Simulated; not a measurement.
SiCO4 (I-4):

```
CELL_PARAMETERS angstrom
-2.21457 2.21457 3.30091
2.21457 -2.21457 3.30091
2.21457 2.21457 -3.30091
ATOMIC_POSITIONS crystal
Si 0.75000 0.25000 0.50000
O 0.02246 0.66275 0.92173
O 0.89927 0.97754 0.64029
O 0.74102 0.10073 0.07827
O 0.33725 0.25898 0.35971
C 0.00000 0.00000 0.00000
```

Q: How large are the leading components of χ(2) far below the gap, by density functional theory with PBE, without spin-orbit coupling?

A: By program:

| component | unnamed code, PBE, with local fields (pm/V) |
| --- | --- |
| xxz | 0.3 |
| xyz | 2.8 |
| yyz | 0.3 |

Sizes are given without sign. The space group I-4 has no centre of inversion. A semilocal gap that is too small makes χ(2) too large.

Note: cells built here by substitution need not match a known phase.

Wall times of the underlying runs (PBE, SiCO4, 6 atoms, cutoff 420 eV), all on 2 threads of AMD EPYC 9R45 (Zen 5), shared host:

| run | k-mesh | wall time |
| --- | --- | --- |
| cell relaxation | 8×8×8 | 23 s |
| SCF and bands | 7×7×7 | 2.4 s |
| dielectric response | 7×7×7 | 2.1 min |

[Logs are printed without paths, hosts, clocks, repeated set-up lines and the standing remarks that a program may print on its own settings, such as how far it seeks lower states.]
